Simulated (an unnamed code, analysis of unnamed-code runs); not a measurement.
# The vacancy V_F (F centre) in LiF (Fm-3m) at charge 0

Aim: the structure, spin and electronic states of V_F (F centre) in LiF (Fm-3m) with charge 0. The model is a cell of 64 host atoms with 1 F taken out.

Method: plane-wave PAW DFT, PBE; relaxation and single points of a defect supercell, in the unnamed code.

## Step 1: The starting structure

The cell holds 63 atoms: 32 Li and 31 F. Cell: a = 8.135 Å, b = 8.135 Å, c = 8.135 Å, α = 90.0°, β = 90.0°, γ = 90.0°. It derives from LiF (space group Fm-3m). Nearest the centre at fractional (0.250, 0.500, 0.500): Li12 at 2.03 Å, Li27 at 2.03 Å, Li28 at 2.03 Å, Li19 at 2.03 Å, Li25 at 2.03 Å, Li56 at 2.03 Å, F14 at 2.88 Å, F8 at 2.88 Å.

As a file:

```xyz
63
Lattice="8.1350 0.0000 0.0000 0.0000 8.1350 0.0000 0.0000 0.0000 8.1350" Properties=species:S:1:pos:R:3 pbc="T T T"
Li    0.0000    0.0000    0.0000
Li    0.0000    2.0337    2.0337
Li    2.0337    0.0000    2.0337
Li    2.0337    2.0337    0.0000
F     0.0000    0.0000    2.0337
F     0.0000    2.0337    0.0000
F     2.0337    0.0000    0.0000
F     2.0337    2.0337    2.0337
Li    0.0000    0.0000    4.0675
Li    0.0000    2.0337    6.1012
Li    2.0337    0.0000    6.1012
Li    2.0337    2.0337    4.0675
F     0.0000    0.0000    6.1012
F     0.0000    2.0337    4.0675
F     2.0337    0.0000    4.0675
F     2.0337    2.0337    6.1012
Li    0.0000    4.0675    0.0000
Li    0.0000    6.1012    2.0337
Li    2.0337    4.0675    2.0337
Li    2.0337    6.1012    0.0000
F     0.0000    4.0675    2.0337
F     0.0000    6.1012    0.0000
F     2.0337    4.0675    0.0000
F     2.0337    6.1012    2.0337
Li    0.0000    4.0675    4.0675
Li    0.0000    6.1012    6.1012
Li    2.0337    4.0675    6.1012
Li    2.0337    6.1012    4.0675
F     0.0000    4.0675    6.1012
F     0.0000    6.1012    4.0675
F     2.0337    6.1012    6.1012
Li    4.0675    0.0000    0.0000
Li    4.0675    2.0337    2.0337
Li    6.1012    0.0000    2.0337
Li    6.1012    2.0337    0.0000
F     4.0675    0.0000    2.0337
F     4.0675    2.0337    0.0000
F     6.1012    0.0000    0.0000
F     6.1012    2.0337    2.0337
Li    4.0675    0.0000    4.0675
Li    4.0675    2.0337    6.1012
Li    6.1012    0.0000    6.1012
Li    6.1012    2.0337    4.0675
F     4.0675    0.0000    6.1012
F     4.0675    2.0337    4.0675
F     6.1012    0.0000    4.0675
F     6.1012    2.0337    6.1012
Li    4.0675    4.0675    0.0000
Li    4.0675    6.1012    2.0337
Li    6.1012    4.0675    2.0337
Li    6.1012    6.1012    0.0000
F     4.0675    4.0675    2.0337
F     4.0675    6.1012    0.0000
F     6.1012    4.0675    0.0000
F     6.1012    6.1012    2.0337
Li    4.0675    4.0675    4.0675
Li    4.0675    6.1012    6.1012
Li    6.1012    4.0675    6.1012
Li    6.1012    6.1012    4.0675
F     4.0675    4.0675    6.1012
F     4.0675    6.1012    4.0675
F     6.1012    4.0675    4.0675
F     6.1012    6.1012    6.1012
```

The host's dielectric constants go in as inputs: 2.05 for the electrons alone, 11.08 with the ions, from a response run on this crystal (DFPT, PBE) at that run's own cell.

The cell's shortest repeat is 8.1 Å.

Spin is on, and the cell's moment is fixed at 1 μB.

## Step 2: Relaxing the atoms, PBE

Each atom starts 0.05 Å or so off its site in a random direction: a symmetric start keeps its symmetry, and would miss off-centre moves and Jahn–Teller distortions. Forces are taken at the zone centre alone. The electron count is odd, so at least one spin is unpaired; this run locks the moment at 1 μB.

The input, q0_M1.relax_smeared/input.yaml:

```yaml
crystal:
  lattice:
    - [4.06748282, 0.0, 0.0]
    - [0.0, 4.06748282, 0.0]
    - [0.0, 0.0, 4.06748282]
  atoms:
    - { symbol: Li, position: [0.0, 0.0, 0.0] }
    - { symbol: Li, position: [0.0, 0.5, 0.5] }
    - { symbol: Li, position: [0.5, 0.0, 0.5] }
    - { symbol: Li, position: [0.5, 0.5, 0.0] }
    - { symbol: F, position: [0.0, 0.0, 0.5] }
    - { symbol: F, position: [0.0, 0.5, 0.0] }
    - { symbol: F, position: [0.5, 0.0, 0.0] }
    - { symbol: F, position: [0.5, 0.5, 0.5] }
  supercell: [2, 2, 2]
  defects: [{ vacancy: 30 }]
basis:
  ecutwfc: 420
  xc_grid: 2
hamiltonian:
  xc: pbe
kpoints:
  mp_grid: { grid: [1, 1, 1] }
magnetization:
  spin_polarized: true
  initial_magnetization: 1
  spin_locking: { lock_magnetization: hard }
scf:
  occupations: { method: fermi_dirac, width: 0.01 }
  max_iter: 80
output:
  forces: true
  charged_corrections: { epsilon: 2.05, static_epsilon: 11.08 }
relax:
  f_tol: 0.01
  max_steps: 80
  random_displacement: { amplitude: 0.05, seed: 7 }
checkpoint:
  write: "../q0_M1.relax_smeared.run"
  compress: false
  write_wavefunctions: true
  write_every: 100000
```

On the command line:

```console
> dft run input.yaml --threads 4 --pin off --max-ram 7536MiB --backend cpu --events-out ev --progress --plain --runs-dir out
```

Numbers of over 12 decimals in the logs are rounded to 6 here.

The log of the run:

```text
[... repeated set-up lines and file paths are left out, and long positions are rounded to six places ...]
Engine: dft, aarch64-unknown-linux-gnu
Pseudopotentials: kind: paw
Pseudopotential: Li, paw, valence charge 3, recommended cutoff 420 eV (normal), Li.paw
Pseudopotential: F, paw, valence charge 7, recommended cutoff 420 eV (normal), F.paw
Functional definition: PBE
  parameter kappa = 0.804
  parameter beta = 0.066725
  exchange = pbe_x(kappa = kappa, mu = beta*pi^2/3)
  correlation = pbe_c(beta = beta)
Crystal: 63 atoms, lattice volume = 538.353 Å³
Basis set: ecut = 420 eV, 10443 PW (Γ), exchange–correlation on 120×120×120 points (8 copies of the dense FFT grid, shifted against one another)
Bands: 220, of which v1, the nominal top of the filled ones, is band 157 counted from 1 (156 counted from 0)
Symmetry: 1 space group operations
k-points: 1
Non-local potential: Li, projectors of the file, l = 0: 3, l = 1: 2, l = 2: 1
Non-local potential: F, projectors of the file, l = 0: 2, l = 1: 2, l = 2: 1
PAW form: soft (Blöchl's): semilocal exchange-correlation on the pseudo side does not see the compensation charge
PAW one-centre angular grid: Li, 110 points (default); XC on 64 Gauss nodes
PAW one-centre angular grid: F, 110 points (default); XC on 64 Gauss nodes
Initial density: superposition of atomic densities (chi_scale 0.1, normalization cell, long waves kept (reshape's long-wave potential 0.35 eV rms))
Starting moments: Σ|m| = 1 μB on 63 of 63 sites
Initial wavefunctions: pseudopotential atomic-orbital guess
Functional: x = pbe(κ = 0.804, μ = 0.219515), c = pbe(β = 0.066725)
SCF iter   1: F=—  HF=-31704.365930 eV  |F-HF|=—  |Δ(HF+E_count)|=         —  Δρ=3.06e-2 (↑2.85e-2 ↓3.06e-2)  dr2=1.11e1  dr2_m=9.47e-2  M=1.000 μB ∫|m|=1.023 μB  β_m=0.30  ethr=3.10e-3  ⟨swp⟩=5.0  Hψ=1718  notcnv=0  defer=58
preconditioner: auto → Resta (q_TF=auto, 2.493 Å⁻¹)  ε∞=2.8  [insulator: Δε(μ)=3.742 eV  Ē_g=18.926 eV  σ=0.010 eV  W_gap=1.00  n_scr=146 (ndim 8)  ℏωp=25.3 eV  f_vac=0.000  D(μ)=0.00/eV (n_scr^D=0)  ε∞_Penn≈2.8]
spin=Collinear: Resta preconditioning applied to the charge; magnetization (m = ρ↑ − ρ↓) channel mixes plain (no charge-response kernel on spin).
SCF iter   2: F=—  HF=-31704.138507 eV  |F-HF|=—  |Δ(HF+E_count)|=   2.27e-1  Δρ=2.13e-2 (↑1.96e-2 ↓2.13e-2)  dr2=5.35e0  dr2_m=5.16e-2  M=1.000 μB ∫|m|=1.021 μB  β_m=0.60  ethr=3.10e-3  ⟨swp⟩=2.0  Hψ=515  notcnv=0  defer=118
SCF iter   3: F=—  HF=-31704.439551 eV  |F-HF|=—  |Δ(HF+E_count)|=   3.01e-1  Δρ=6.16e-3 (↑6.16e-3 ↓6.10e-3)  dr2=5.28e-1  dr2_m=1.13e-3  M=1.000 μB ∫|m|=1.016 μB  β_m=0.60  ethr=1.71e-3  ⟨swp⟩=4.0  Hψ=842  notcnv=0  defer=114
SCF iter   4: F=—  HF=-31704.410141 eV  |F-HF|=—  |Δ(HF+E_count)|=   2.94e-2  Δρ=1.28e-3 (↑1.17e-3 ↓1.28e-3)  dr2=1.55e-2  dr2_m=2.48e-4  M=1.000 μB ∫|m|=1.015 μB  β_m=0.80  ethr=1.69e-4  ⟨swp⟩=3.5  Hψ=587  notcnv=0  defer=110
SCF iter   5: F=—  HF=-31704.453543 eV  |F-HF|=—  |Δ(HF+E_count)|=   4.34e-2  Δρ=2.95e-4 (↑2.88e-4 ↓2.95e-4)  dr2=1.21e-3  dr2_m=3.68e-6  M=1.000 μB ∫|m|=1.014 μB  β_m=0.78  ethr=4.96e-6  ⟨swp⟩=3.5  Hψ=654  notcnv=0  defer=110
SCF iter   6: F=—  HF=-31704.454200 eV  |F-HF|=—  |Δ(HF+E_count)|=   6.57e-4  Δρ=1.43e-4 (↑1.43e-4 ↓1.40e-4)  dr2=2.51e-4  dr2_m=4.33e-7  M=1.000 μB ∫|m|=1.014 μB  β_m=0.69  ethr=3.86e-7  ⟨swp⟩=2.5  Hψ=704  notcnv=0  defer=110
SCF iter   7: F=—  HF=-31704.454164 eV  |F-HF|=—  |Δ(HF+E_count)|=   3.60e-5  Δρ=2.23e-5 (↑2.23e-5 ↓1.91e-5)  dr2=6.26e-6  dr2_m=1.64e-7  M=1.000 μB ∫|m|=1.014 μB  β_m=0.85  ethr=8.02e-8  ⟨swp⟩=2.0  Hψ=583  notcnv=0  defer=110
SCF iter   8: F=-31704.454168 eV  HF=-31704.454168 eV  |F-HF|=2.06e-7  |Δ(HF+E_count)|=   3.45e-6  Δρ=6.16e-6 (↑5.95e-6 ↓6.16e-6)  dr2=6.13e-7  dr2_m=3.28e-9  M=1.000 μB ∫|m|=1.014 μB  ethr=7.99e-10  ⟨swp⟩=3.0  Hψ=1054  notcnv=0
SCF 1 converged in 8 iterations: F = -31704.454168 eV  dr2 = 6.13e-7
  greatest PAW one-centre occupation: 1.000 electrons in one spin orbital (limit 2), on the Li atom at site 55 (counted from 0), in its partial waves of l = 0
relax step   1: F+E_penalty+E_count = -31704.45416756 eV  Δ(F+E_penalty+E_count) = +0.000e0 eV  max|allowed force component| = 3.364e-1 eV/Å  Δτ_max = 0.0000 Å  (8 SCF iters, dr2 threshold 2.50e-6 eV, accepted)
[... the SCF cycles and remarks between the steps are left out from here to the last step ...]
relax step   2: F+E_penalty+E_count = -31704.64316915 eV  Δ(F+E_penalty+E_count) = -1.890e-1 eV  max|allowed force component| = 2.090e-1 eV/Å  Δτ_max = 0.0579 Å  (6 SCF iters, dr2 threshold 7.07e-6 eV, accepted)
relax step   3: F+E_penalty+E_count = -31704.77369994 eV  Δ(F+E_penalty+E_count) = -1.305e-1 eV  max|allowed force component| = 1.119e-2 eV/Å  Δτ_max = 0.0562 Å  (6 SCF iters, dr2 threshold 2.73e-6 eV, accepted)
SCF iter   1: F=—  HF=-31704.772927 eV  |F-HF|=—  |Δ(HF+E_count)|=         —  Δρ=1.73e-4 (↑1.58e-4 ↓1.73e-4)  dr2=2.40e-4  dr2_m=6.22e-7  M=1.000 μB ∫|m|=1.013 μB  β_m=0.30  ethr=8.93e-7  ⟨swp⟩=4.0  Hψ=950  notcnv=0  defer=110
SCF iter   2: F=—  HF=-31704.772951 eV  |F-HF|=—  |Δ(HF+E_count)|=   2.41e-5  Δρ=1.24e-4 (↑1.14e-4 ↓1.24e-4)  dr2=1.34e-4  dr2_m=3.36e-7  M=1.000 μB ∫|m|=1.013 μB  β_m=0.65  ethr=7.68e-8  ⟨swp⟩=1.0  Hψ=506  notcnv=0  defer=110
SCF iter   3: F=—  HF=-31704.772985 eV  |F-HF|=—  |Δ(HF+E_count)|=   3.35e-5  Δρ=1.33e-5 (↑1.32e-5 ↓1.33e-5)  dr2=2.55e-6  dr2_m=8.51e-10  M=1.000 μB ∫|m|=1.013 μB  β_m=0.64  ethr=4.29e-8  ⟨swp⟩=2.5  Hψ=562  notcnv=0  defer=110
SCF iter   4: F=—  HF=-31704.773992 eV  |F-HF|=—  |Δ(HF+E_count)|=   1.01e-3  Δρ=6.35e-6 (↑6.17e-6 ↓6.35e-6)  dr2=3.99e-7  dr2_m=5.43e-10  M=1.000 μB ∫|m|=1.013 μB  β_m=0.75  ethr=8.16e-10  ⟨swp⟩=2.0  Hψ=575  notcnv=0  defer=110
SCF iter   5: F=-31704.773992 eV  HF=-31704.773992 eV  |F-HF|=1.87e-8  |Δ(HF+E_count)|=   2.66e-7  Δρ=1.34e-6 (↑1.28e-6 ↓1.34e-6)  dr2=2.47e-8  dr2_m=4.03e-11  M=1.000 μB ∫|m|=1.013 μB  ethr=3.19e-11  ⟨swp⟩=3.0  Hψ=1074  notcnv=0
SCF 4 converged in 5 iterations: F = -31704.773992 eV  dr2 = 2.47e-8
relax step   4: F+E_penalty+E_count = -31704.77399179 eV  Δ(F+E_penalty+E_count) = -2.919e-4 eV  max|allowed force component| = 1.370e-3 eV/Å  Δτ_max = 0.0029 Å  (5 SCF iters, accepted)
NSCF: frozen V_eff on 1 k-points
the band table was solved once a step of the walk had ended and its energy, with any forces and stress, was formed, with the checks that follow a solve (1988 applications of the Hamiltonian). They found nothing against the state; [...]
SCF converged after 5 iterations
Magnetization: 1.0000 μB (157.0000 up, 156.0000 down)
Absolute magnetization: 1.0139 μB (∫|ρ↑−ρ↓|, with the PAW one-centre terms)
Spin contamination: 0.0006 ħ² per cell (⟨S²⟩ above its minimum at these occupations)
Per-site moments (μB) at R_I (Å): [(9.669083912037362e-5, 0.837626), (0.000199308, 0.837514), (0.000397959, 0.834385), [... 60 left out ...]
Free energy (F): -31704.773992 eV
Harris-Foulkes:  -31704.773992 eV  (|F-HF|=1.87e-8)
Internal energy: -31704.773992 eV  (E = F + TS)
E sigma→0 (E₀):  -31704.773992 eV
Fermi energy:    7.252344 (↑ 8.092929, ↓ 4.328008) eV
--- Per-component energies (eV) ---
  E_band       = -3834.811396
  E_kinetic    = 7161.612756
  E_local      = -20833.565041  (includes V_loc(G=0)·N_el)
  E_nonlocal   = 1216.345985
  E_hartree    = 7372.320734
  E_xc         = -2854.993598
  E_vxc        = -3662.011637  (∫ρ·V_xc dr)
  E_paw        = -6895.258931  (= ΣΔE_a)
  E_vpaw       = -2461.905552  (= ΣTr[D̂ρ^β])
  E_aug_tail   = 0.069322  (compensation charges beyond the density's cutoff)
  E_ewald      = -16871.305218
  E_smearing   = -0.000000  (= −TS)
  E_closure    = -0.000000  (closes the sum)
  Σ components = -31704.773992   (vs F -31704.773992, Δ=0.00e0)
--- Forces (eV/Å), atoms counted from 1 ---
  atom   1  Li     0.00005358     0.00009972     0.00015374
  atom   2  Li     0.00039722     0.00051972     0.00069370
  [... 5 atoms left out ...]
  atom   8  F     -0.00010535    -0.00095777    -0.00101478
  [... 3 atoms left out ...]
  atom  12  Li     0.00006716     0.00123708     0.00025660
  [... 1 atom left out ...]
  atom  14  F     -0.00098061    -0.00095476    -0.00033385
  [... 4 atoms left out ...]
  atom  19  Li    -0.00020808    -0.00004033     0.00128626
  [... 4 atoms left out ...]
  atom  24  F     -0.00013680     0.00097024    -0.00082632
  atom  25  Li     0.00100047     0.00023429     0.00006550
  [... 1 atom left out ...]
  atom  27  Li    -0.00000535     0.00015831    -0.00136436
  atom  28  Li    -0.00007059    -0.00091751     0.00000149
  [... 2 atoms left out ...]
  atom  31  F      0.00004809     0.00091111     0.00099898
  [... 24 atoms left out ...]
  atom  56  Li    -0.00104095     0.00010467     0.00019894
  [... 7 atoms left out ...]
  max |Σ_I F_I| component: 1.62e-3 eV/Å
--- Band table (eV) ---
  k-point 0 ↑: bands = ["-40.3386", "-40.3127", "-40.3126", "-40.3047", [... 212 left out ...] "17.7447", "17.7883", "17.7883", "17.7883"]
  k-point 0 ↓: bands = ["-40.3368", "-40.3112", "-40.3112", "-40.3037", [... 212 left out ...] "17.7480", "17.7931", "17.7932", "17.7932"]
--- Relaxed structure (4 steps of the walk, 4 accepted, 0 SCFs on fresh bases) ---
  F+E_penalty+E_count = -31704.77399179 eV   max|allowed force component| = 1.370e-3 eV/Å
  atoms:
    - { symbol: Li, position: [0.000134, -0.000761, -0.000161] }
    - { symbol: Li, position: [0.000948, 0.249664, 0.250261] }
    [... 5 atoms left out ...]
    - { symbol: F, position: [0.250523, 0.248361, 0.248967] }
    [... 3 atoms left out ...]
    - { symbol: Li, position: [0.250518, 0.243029, 0.499833] }
    [... 1 atom left out ...]
    - { symbol: F, position: [-0.000360, 0.248364, 0.499856] }
    [... 4 atoms left out ...]
    - { symbol: Li, position: [0.250533, 0.499245, 0.243627] }
    [... 4 atoms left out ...]
    - { symbol: F, position: [0.250527, 0.750124, 0.248961] }
    - { symbol: Li, position: [-0.005678, 0.499228, 0.499851] }
    [... 1 atom left out ...]
    - { symbol: Li, position: [0.250519, 0.499229, 0.756069] }
    - { symbol: Li, position: [0.250525, 0.755439, 0.499856] }
    [... 2 atoms left out ...]
    - { symbol: F, position: [0.250519, 0.750128, 0.750732] }
    [... 24 atoms left out ...]
    - { symbol: Li, position: [0.506726, 0.499237, 0.499839] }
    [... 7 atoms left out ...]
```

The job ended after 16 s (4 threads of Arm Neoverse V2, shared host; peak memory 0.98 GiB; 61 s of CPU time).

The steps of the relaxation:

| step | energy less that of the first step (eV) | largest force component (eV/Å) |
| --- | --- | --- |
| 1 | 0.0000 | 0.3364 |
| 2 | -0.1890 | 0.2090 |
| 3 | -0.3195 | 0.0112 |
| 4 | -0.3198 | 0.0014 |

The atoms that moved most (Å, from the sites as typed, ahead of the random displacement, the mean shift of all atoms taken out):

| atom | dx | dy | dz | length |
| --- | --- | --- | --- | --- |
| Li19 | 0.000 | 0.000 | -0.051 | 0.051 |
| Li27 | 0.000 | 0.000 | 0.051 | 0.051 |
| Li12 | 0.000 | -0.051 | 0.000 | 0.051 |
| Li56 | 0.050 | 0.000 | 0.000 | 0.050 |
| Li25 | -0.050 | 0.000 | 0.000 | 0.050 |
| Li28 | 0.000 | 0.050 | 0.000 | 0.050 |
| Li4 | 0.000 | -0.011 | 0.000 | 0.011 |
| Li50 | 0.000 | 0.000 | -0.011 | 0.011 |

The largest force component ends at 0.0014 eV/Å, within the tolerance of 0.01 eV/Å. The energy fell by 0.32 eV, counted from the randomly displaced start.

The atoms nearest to the centre after the run:

| atom | distance (Å) |
| --- | --- |
| Li28 | 2.078 |
| Li25 | 2.080 |
| Li27 | 2.083 |
| Li19 | 2.086 |
| Li56 | 2.088 |
| Li12 | 2.090 |
| F30 | 2.879 |
| F31 | 2.881 |
| F29 | 2.882 |
| F24 | 2.883 |
| F21 | 2.884 |
| F61 | 2.885 |
| F14 | 2.888 |
| F60 | 2.888 |
| F16 | 2.890 |
| F52 | 2.890 |

(Part 1 of 2 ends here.)

[Logs are printed without paths, hosts, clocks, repeated set-up lines and the standing remarks that a program may print on its own settings, such as how far it seeks lower states.]

[Hosts, paths, dates, database ids (printed as entryN), source tags and the programs' standing remarks are cut or masked in the printed files.]

[A defect's name tells the site on which it was built; relaxed atoms can leave that site.]

[For some hosts the program warned that the k-mesh of the response run may be too coarse for force constants and the static dielectric constant; such warnings are not shown here.]
